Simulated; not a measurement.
# The substitutional impurity Co_Mg in MgO (Fm-3m) at charge −1, part 2 of 2

One charge state (−1) of a substitutional impurity in MgO (Fm-3m), run in a cell of 54 host atoms with 1 Mg taken out and 1 Co put in.

Plane-wave PAW DFT, r2SCAN; relaxation and single points of a defect supercell at fixed charge in a uniform background.

So far: Starting point; Geometry, r2SCAN.

In doubt: on Fe and Co compounds r2SCAN can change the orbital order between nearby geometries, unless the shell is half filled (steps 2, 3), which bears on forces and vibrations.

**2. Geometry, r2SCAN (continued)**

Level of this step: plane-wave PAW DFT, r2SCAN; relaxation of all atoms of a defect supercell at fixed charge in a uniform background; PAW set soft_1.

The steps of the relaxation:

```
step  energy less that of the first step (eV)  largest force component (eV/Å)
   1                                   0.0000                          2.6475
   2                                  -1.3504                          1.3127
   3                                  -1.7886                          0.0338
   4                                  -1.7887                          0.0347
   5                                  -1.7892                          0.0070
```

The atoms that moved most (Å, from the sites as typed, ahead of the random displacement, the mean shift of all atoms taken out):

```
atom      dx      dy      dz  length
 O28  -0.001  -0.001  -0.101   0.101
 O44  -0.100  -0.001  -0.001   0.100
 O34   0.100   0.001   0.000   0.100
 O46   0.001   0.100   0.001   0.100
 O50   0.001   0.001   0.100   0.100
 O32  -0.001  -0.100  -0.001   0.100
Mg39  -0.025   0.000  -0.025   0.035
Mg15   0.000  -0.024  -0.025   0.035
```

The largest force component ends at 0.0070 eV/Å, within the tolerance of 0.02 eV/Å. The energy fell by 1.79 eV, counted from the randomly displaced start.

Neighbours of Co51 at the end:

| atom | distance (Å) |
| --- | --- |
| O32 | 2.204 |
| O46 | 2.204 |
| O50 | 2.204 |
| O44 | 2.204 |
| O28 | 2.204 |
| O34 | 2.204 |
| Mg45 | 2.940 |
| Mg33 | 2.940 |
| Mg49 | 2.940 |
| Mg39 | 2.940 |
| Mg53 | 2.941 |
| Mg15 | 2.941 |
| Mg47 | 2.941 |
| Mg9 | 2.941 |
| Mg21 | 2.942 |
| Mg37 | 2.942 |

**3. Single point**

Defect states can disperse in a cell of this size, so the energy is taken again at a 2×2×2 shifted mesh, on the relaxed structure. This run also reports how far each state near the gap is spread, and the spin density at the nuclei.

The sampling is now a 2×2×2 shifted mesh.

Input file qm1_M2.point/input.yaml:

```yaml
crystal:
  checkpoint: "../qm1_M2.relax.run"
  host: checkpoint
total_charge: -1
basis:
  ecutwfc: 500
  xc_grid: 2
hamiltonian:
  xc: r2scan
  pseudopotentials: { kind: paw, paw: { folder: soft_1 } }
kpoints:
  mp_grid: { grid: [2, 2, 2], shift: [0.5, 0.5, 0.5] }
magnetization:
  spin_polarized: true
  initial_magnetization: 2
  spin_locking: { lock_magnetization: hard }
scf:
  occupations: { method: fermi_dirac, width: 0.01 }
  max_iter: 100
output:
  forces: true
  eigenvalues: true
  charged_corrections:
    epsilon: 3.24
    static_epsilon: 10.37
    defect_position: [0.666667, 0.666667, 0.333333]
  eigenstates: { localisation: true }
  populations: true
  efg: {}
  band_densities: [{ bands: [v1, v1] }, { bands: [c1, c1] }]
  write_density: true
  write_potential: true
  volumetric_format: npy
checkpoint:
  read: "../qm1_M2.relax.run"
  write: "../qm1_M2.point.run"
  compress: false
  write_wavefunctions: false
  write_every: 100000
```

Started as:

```console
dft run input.yaml --threads 8 --pin off --max-ram 15073MiB --backend cpu --events-out ev --progress --plain --runs-dir out
```

Numbers of over 12 decimals in the logs are rounded to 6 here.

Output:

```text
[...]
crystal.checkpoint: the structure is that of <dir>, a `relax` run, at its step 5: its result, under r2scan at a charge of -1 e; 54 atoms read, 1 with a starting moment; crystal.structure_sha256 for this input is
[...]
Crystal: 54 atoms, lattice volume = 502.776 Å³
Basis set: ecut = 500 eV, 12675 PW (Γ), exchange–correlation on 144×144×144 points (8 copies of the dense FFT grid, shifted against one another)
Bands: 275, of which v1, the nominal top of the filled ones, is band 220 counted from 1 (219 counted from 0)
Symmetry: 1 space group operations
[...]
k-points: 4 of 8 (time reversal used)
[...]
Stability of the state it starts from, as read at its close in the collinear treatment: not read, because the mixer in use, unlike msr1, does not test its closes by its own steps (another_mixer); its run was given moments
Starting moments: Σ|m| = 2 μB on 1 of 54 sites; this step starts from the density that it was given
[...]
SCF iter   8: F=-70644.339337 eV  HF=-70644.339337 eV  |F-HF|=1.51e-8  |Δ(HF+E_count)|=   1.09e-7  Δρ=1.85e-6 (↑1.83e-6 ↓1.85e-6)  dr2=4.66e-8  dr2_τ=7.97e-10  dr2_m=4.39e-10  M=2.000 μB ∫|m|=2.146 μB  ethr=2.27e-11  ⟨swp⟩=8.4  Hψ=13082  notcnv=0
SCF 1 converged in 8 iterations: F = -70644.339337 eV  dr2 = 4.66e-8
[...]
this state was not tested for a lower state beside it, because the mixer in use, unlike msr1, does not test its closes by its own steps (another_mixer; see scf.mixing.algorithm and scf.lower_state_search)
SCF converged after 8 iterations
Magnetization: 2.0000 μB (221.0000 up, 219.0000 down)
Absolute magnetization: 2.1407 μB (∫|ρ↑−ρ↓|, with the PAW one-centre terms)
[...]
Per-site moments (μB) at R_I (Å): [(0.00109373, 0.828686), (0.000555411, 0.866391), (-1.624821380067035e-5, 0.866333), [... 51 left out ...]
Free energy (F): -70644.339337 eV
[...]
Internal energy: -70644.339337 eV  (E = F + TS)
E sigma→0 (E₀):  -70644.339337 eV
Fermi energy:    13.012520 (↑ 12.564343, ↓ 13.025876) eV
[...]
--- Forces (eV/Å), atoms counted from 1 ---
  atom   1  Mg     0.00309971     0.00364207     0.00336889
  atom   2  O     -0.00559081    -0.00754302     0.00316452
  [... 25 atoms left out ...]
  atom  28  O      0.00999820     0.00957164     0.00474802
  [... 3 atoms left out ...]
  atom  32  O      0.00831986     0.00007353     0.00834925
  atom  33  Mg    -0.00043572    -0.00268911    -0.00009300
  atom  34  O     -0.00221121    -0.00817871    -0.00805633
  [... 9 atoms left out ...]
  atom  44  O      0.00166753     0.01057211     0.00995844
  atom  45  Mg    -0.00182273    -0.00004695    -0.00390412
  atom  46  O     -0.00961713    -0.00071044    -0.00867333
  atom  47  Mg    -0.00060618    -0.00933937     0.00841176
  [... 2 atoms left out ...]
  atom  50  O     -0.00976494    -0.00783076     0.00040537
  atom  51  Co     0.00087203     0.00080709     0.00032628
  [... 3 atoms left out ...]
  max |Σ_I F_I| component: 3.16e-2 eV/Å
--- PAW observables at the nuclei: V_zz in 10²¹ V/m², potentials from the cell's mean, atoms counted from 1 ---
  [... 54 lines on atoms farther from the defect left out ...]
  atom  28  O  V_zz =    +0.735098   η = 0.0103   by run symmetry: allowed
            electrostatic potential = -624.599310 V   contact ρ = 2153.502533 e/Å³   contact ρ_s (e/Å³): all electrons +0.382026, valence +0.405153
  [... 6 lines on atoms farther from the defect left out ...]
  atom  32  O  V_zz =    +0.735114   η = 0.0086   by run symmetry: allowed
[...]
atom  33  Mg V_zz =    -0.265166   η = 0.1045   by run symmetry: allowed
[...]
atom  34  O  V_zz =    +0.735271   η = 0.0081   by run symmetry: allowed
[...]
atom  44  O  V_zz =    +0.735481   η = 0.0089   by run symmetry: allowed
[...]
atom  45  Mg V_zz =    -0.263695   η = 0.0769   by run symmetry: allowed
[...]
atom  46  O  V_zz =    +0.736658   η = 0.0052   by run symmetry: allowed
[...]
atom  47  Mg V_zz =    -0.256713   η = 0.0742   by run symmetry: allowed
[...]
atom  50  O  V_zz =    +0.734433   η = 0.0113   by run symmetry: allowed
[...]
atom  51  Co V_zz =    -0.009834   η = 0.5978   by run symmetry: allowed
[...]
--- Charged-cell corrections in eV (Makov–Payne, q = -1.000 e, ε = 3.240 of the electrons, 10.370 with the ions) ---
[...]
E_corr1          = +0.807157  (monopole, q²α_M/2εL)
  F Makov-Payne    = n/a  (the rows are of the electrons' constant alone; dft place-levels tells what screens the charge)
[...]
--- Band table (eV; the first three rows and the last of 8) ---
[...]
[... further k-points left out ...]
--- Löwdin populations: 54 sites ---
  site symbol       q [e]    m [muB]
     0     Mg      8.4388     0.0014
     1      O      7.4289     0.0005
  [... 25 atoms left out ...]
    27      O      7.3918     0.0230
  [... 3 atoms left out ...]
    31      O      7.3918     0.0230
    32     Mg      8.4360    -0.0004
    33      O      7.3918     0.0230
  [... 9 atoms left out ...]
    43      O      7.3918     0.0230
    44     Mg      8.4360    -0.0004
    45      O      7.3918     0.0229
    46     Mg      8.4361    -0.0004
  [... 2 atoms left out ...]
    49      O      7.3918     0.0230
    50     Co     16.4177     1.8856
  [... 3 atoms left out ...]
  spilling = 0.008740 (of n_electrons = 440.000000)
--- Band densities, each state counted as filled ---
  window                                       electrons  max residual (eV)  cut levels
  bands: [v1, v1]                    1.000000 + 1.000000             1.7e-4           1
  bands: [c1, c1]                    1.000000 + 1.000000             2.5e-4           2
```

Elapsed: 92 s, on 8 threads of Intel Xeon Platinum 8175M at 2.50GHz (Skylake/Cascade Lake), shared host; peak memory 6.3 GiB; 11 min of CPU time.

Under r2SCAN at a 2×2×2 shifted mesh the largest force component on this structure is 0.01 eV/Å.

From eigenstates.tsv, first k-point; energies on the run's zero. The participation number counts the atoms that a state is spread over, of 54; bands count from 0.

| spin | band | energy (eV) | occupation | participation | largest share on | share |
| --- | --- | --- | --- | --- | --- | --- |
| down | 213 | 7.451 | 1.00 | 29.3 | O12 | 0.05 |
| down | 214 | 7.763 | 1.00 | 29.2 | O32 | 0.05 |
| down | 215 | 7.763 | 1.00 | 29.2 | O34 | 0.05 |
| down | 216 | 12.140 | 1.00 | 1.3 | Co51 | 0.88 |
| down | 217 | 12.141 | 1.00 | 1.3 | Co51 | 0.88 |
| down | 218 | 12.142 | 1.00 | 1.3 | Co51 | 0.88 |
| down | 219 | 13.867 | 0.00 | 53.4 | Co51 | 0.03 |
| down | 220 | 15.743 | 0.00 | 1.4 | Co51 | 0.84 |
| down | 221 | 15.744 | 0.00 | 1.4 | Co51 | 0.84 |
| down | 222 | 15.780 | 0.00 | 50.5 | Co51 | 0.04 |
| down | 223 | 16.386 | 0.00 | 45.3 | Co51 | 0.06 |
| up | 215 | 7.746 | 1.00 | 29.8 | O34 | 0.04 |
| up | 216 | 11.228 | 1.00 | 1.5 | Co51 | 0.81 |
| up | 217 | 11.228 | 1.00 | 1.5 | Co51 | 0.82 |
| up | 218 | 11.243 | 1.00 | 1.3 | Co51 | 0.89 |
| up | 219 | 11.249 | 1.00 | 1.3 | Co51 | 0.87 |
| up | 220 | 11.249 | 1.00 | 1.3 | Co51 | 0.87 |
| up | 221 | 13.841 | 0.00 | 52.7 | Co51 | 0.04 |
| up | 222 | 15.740 | 0.00 | 47.0 | Co51 | 0.06 |
| up | 223 | 16.329 | 0.00 | 43.2 | Co51 | 0.07 |
| up | 224 | 16.589 | 0.00 | 49.9 | O28 | 0.03 |
| up | 225 | 16.590 | 0.00 | 50.0 | O34 | 0.03 |

Under r2SCAN at the first k-point of a 2×2×2 shifted mesh, the highest filled state is spin down, spread over 1 of 54 atoms, and the lowest empty one, 1.70 eV above it, is spin up, spread over 53 of 54 atoms.

Löwdin populations of the atoms near the centre, and their excess over far atoms of the same element, which can also hold differences between inequivalent host sites (the log counts sites from 0):

```csv
atom,distance from the centre (Å),electrons,excess
Co51,0.01,16.418,-
O28,2.20,7.392,-0.037
O44,2.20,7.392,-0.037
O46,2.20,7.392,-0.037
O32,2.21,7.392,-0.037
O34,2.21,7.392,-0.037
O50,2.21,7.392,-0.037
Mg45,2.93,8.436,-0.003
```

The largest moments in the atoms' spheres: Co51 1.83, O34 0.02, O50 0.02, O44 0.02, O28 0.02, O32 0.02 μB.

Contact couplings A = (2/3) μ0 ge μB gN μN ρs / (2S h), for each element's most abundant magnetic isotope:

| atom | isotope | distance from the centre (Å) | contact spin density (e/Å³) | A (MHz) |
| --- | --- | --- | --- | --- |
| Co51 | 59Co | 0.01 | -2.02 | -158.5 |
| O50 | 17O | 2.21 | 0.382 | -17.2 |
| O34 | 17O | 2.21 | 0.382 | -17.2 |
| O44 | 17O | 2.20 | 0.382 | -17.2 |
| O32 | 17O | 2.21 | 0.382 | -17.2 |
| O28 | 17O | 2.20 | 0.382 | -17.2 |
| O46 | 17O | 2.20 | 0.382 | -17.2 |
| Mg7 | 25Mg | 4.21 | 0.0594 | -1.2 |
| Mg19 | 25Mg | 4.21 | 0.0593 | -1.2 |
| Mg29 | 25Mg | 4.21 | 0.0593 | -1.2 |

Spin density in the ac plane at fractional y = 0.667, through the centre, with atoms of Mg and Co within 0.45 Å of it.

Values in e/Å³, 13 rows by 16 columns, each cell a mean:
```
0.0 0.0 0.0 0.0 0.0 0.0 0.0 0.0 0.0 0.0 0.0 0.0 0.0 0.0 0.0 0.0
0.0 0.0 0.0 0.0 0.0 0.0 0.0 0.0 0.0 0.0 0.0 0.0 0.0 0.0 0.0 0.0
0.0 0.0 0.0 0.0 0.0 0.0 0.0 0.0 0.0 0.0 0.0 0.0 0.0 0.0 0.0 0.0
0.0 0.0 0.0 0.0 0.0 0.0 0.0 0.0 0.0 0.0 0.0 0.0 0.0 0.0 0.0 0.0
0.0 0.0 0.0 0.0 0.0 0.0 0.0 0.0 0.0 0.0 0.0 0.0 0.0 0.0 0.0 0.0
0.0 0.0 0.0 0.0 0.0 0.0 0.0 0.0 0.0 0.0 0.0 0.0 0.0 0.0 0.0 0.0
0.0 0.0 0.0 0.0 0.0 0.0 0.0 0.0 0.0 0.0 0.0 0.0 0.0 0.0 0.0 0.0
0.0 0.0 0.0 0.0 0.0 0.0 0.0 0.0 0.0 0.2 0.5 0.1 0.0 0.0 0.0 0.0
0.0 0.0 0.0 0.0 0.0 0.0 0.0 0.0 0.0 0.2 3.4 2.0 0.1 0.0 0.0 0.0
0.0 0.0 0.0 0.0 0.0 0.0 0.0 0.0 0.0 0.0 0.2 0.6 0.1 0.0 0.0 0.0
0.0 0.0 0.0 0.0 0.0 0.0 0.0 0.0 0.0 0.0 0.0 0.0 0.0 0.0 0.0 0.0
0.0 0.0 0.0 0.0 0.0 0.0 0.0 0.0 0.0 0.0 0.0 0.0 0.0 0.0 0.0 0.0
0.0 0.0 0.0 0.0 0.0 0.0 0.0 0.0 0.0 0.0 0.0 0.0 0.0 0.0 0.0 0.0
```
Columns run along a (8.9 Å), rows up along c (8.9 Å). Atoms in or near the plane, at fractional coordinates: Mg at (0.00, 0.00), Mg at (0.00, 0.33), Mg at (0.00, 0.67), Mg at (0.33, 0.00), Mg at (0.34, 0.33), Mg at (0.34, 0.66), Mg at (0.67, 0.00), Co at (0.67, 0.33), Mg at (0.67, 0.66).

Electrostatic potential energy in the ac plane at fractional y = 0.667, through the centre, with atoms of Mg and Co within 0.45 Å of it. With pseudopotentials it is smooth inside the atoms' cores, unlike the true potential.

Values in eV, 13 rows by 16 columns, each cell a mean:
```
-51 -17   8  10  -4 -48 -38   3  11   5 -31 -47  -5  10   8 -18
  5   5  10  12  11   6   3   8  11  11   9   4   7  10  11  10
  9  11  11   9   5   7  11  11   9   6   6  10  12  10   7   4
-33   4  11   5 -30 -43  -4  10   8 -17 -47 -15   9  10  -4 -47
-69 -21   8   9 -18 -68 -45   4  10  -5 -59 -60  -4  10   5 -39
 -8  -3   8  11   9  -4 -10   5  11  11   1 -12   1  10  11   6
 10  10  11  10   9   9  10  11  11  10  10  11  10  10   9   9
 -9   9  11   6 -19 -22   4  12   9 -13 -20  -2  11  10  -3 -27
-67 -10  10   8 -29 -74 -38   6  10 -13 -28 -28  -2  11  -1 -59
-30 -11   8  11   6 -21 -25   3  11   9 -11 -23  -6  11  10  -4
  9   8  10  11  11  10   8   9  10  11  11   9  10  11  11  10
  2  11  11   6  -6  -2   9  12   8  -3  -8   6  12  10   2 -10
-55  -3  10   5 -40 -66 -19   9   9 -18 -69 -41   4  10  -5 -62
```
Columns run along a (8.9 Å; values clipped at the 3rd and 97th percentile), rows up along c (8.9 Å). Atoms in or near the plane, at fractional coordinates: Mg at (0.00, 0.00), Mg at (0.00, 0.33), Mg at (0.00, 0.67), Mg at (0.33, 0.00), Mg at (0.34, 0.33), Mg at (0.34, 0.66), Mg at (0.67, 0.00), Co at (0.67, 0.33), Mg at (0.67, 0.66).

Valence density in the ac plane at fractional y = 0.667, through the centre, with atoms of Mg and Co within 0.45 Å of it. It is the smooth field of the valence electrons, not physical close to the nuclei.

Ten steps, logarithmic in the rise over the least value, from '_' (0 e/Å³) to '@' (39 e/Å³), each cell a mean:
```
%%**::________==####==________::**%%**________..++
----..__________--==::__________..----__________..
__________________________________________________
__________________________________________________
__________________________________________________
______________....____________....____________..::
++::________::++**--__________++**==__________==**
%%**..______::##%%##::________**%%%%==________==%%
%%##::________==##%%==________--##%%**________..++
====..__________--++--__________::==--__________..
__________________________________________________
__________________________________________________
______________________________..__________________
______________::..__________::----::__________..::
++..________::****--________--**##**::________==**
%%++________::##@@##::______::##@@@@++..______==%%
%%**::________==##%%==______..==%%@@##::______..**
====..__________::==::________..--++++::________..
__________________________________..::..__________
__________________________________________________
__________________________________________________
______________::..____________::::____________..::
**::________::****--________..++##++..________==##
%%**________::##@@##::________**%%%%==________==%%
```
Columns run along a (8.9 Å), rows up along c (8.9 Å). Atoms in or near the plane, at fractional coordinates: Mg at (0.00, 0.00), Mg at (0.00, 0.33), Mg at (0.00, 0.67), Mg at (0.33, 0.00), Mg at (0.34, 0.33), Mg at (0.34, 0.66), Mg at (0.67, 0.00), Co at (0.67, 0.33), Mg at (0.67, 0.66).

From the caveats of place-levels on the r2SCAN run of this state at a 2×2×2 shifted mesh, each cut to its opening words:

- charge −1 (2 μB): its alignment with the host at atomic sites is doubtful: the cell is too small to show whether the defect's potential has decayed: take a larger one
- charge −1 (2 μB): flagged: stability check not made

**4. Outcome**

```
charge                                                                 : −1
total moment                                                           : 2.00 μB, locked in the input
energy gained in the first finished relaxation of this state as set up : 1.79 eV, from the randomly displaced start
largest displacement from the ideal sites                              : 0.10 Å
neighbours of Co51                                                     : O 2.20, O 2.20, O 2.20, O 2.20, O 2.20, O 2.20 Å
correction by place-levels, image charge and alignment (r2SCAN)        : 0.11 eV
move of Co51 off its site                                              : 0.00 Å
highest filled state at the first k-point                              : spin down, spread over 1 of 54 atoms
lowest empty state at the first k-point                                : 1.70 eV above it, spin up, spread over 53 of 54 atoms
largest moment in an atom's sphere                                     : 1.83 μB on Co51
largest contact hyperfine coupling                                     : -158 MHz (59Co, Co51)
```

In words: At charge −1 the cell relaxes by 1.79 eV from its start (a figure that depends in part on that start) in its first finished relaxation; after the last one (r2SCAN) atoms stand up to 0.10 Å from the ideal sites; at the first k-point the highest filled state is spread over 1 of 54 atoms and the lowest empty one lies 1.70 eV above it. place-levels (r2SCAN) holds charge −1 at 2 μB (lowest) and 0 μB (2.25 eV over the lowest), and puts (0/−1) at 4.13 eV above the valence top, with a gap of 5.68 eV. The energy fell by 1.789 eV from the randomly displaced start; against the sites as typed, O28 ends farthest off, by 0.10 Å, once the mean shift is taken out. Against a neutral run at the same places, place-levels reads the difference in charge as narrow (0.79 Å where it is widest against the cell, wide from 1.26 Å); the carrier so read can be that of either run. Keep in mind: the images are only 8.9 Å apart; r2SCAN makes the gap too small and tends to spread out bound carriers.

[Logs are printed without paths, hosts, clocks, repeated set-up lines and the standing remarks that a program may print on its own settings, such as how far it seeks lower states.]

[Hosts, paths, dates, database ids (printed as entryN), source tags and the programs' standing remarks are cut or masked in the printed files.]

[A defect's name tells the site on which it was built; relaxed atoms can leave that site.]

[For some hosts the program warned that the k-mesh of the response run may be too coarse for force constants and the static dielectric constant; such warnings are not shown here.]
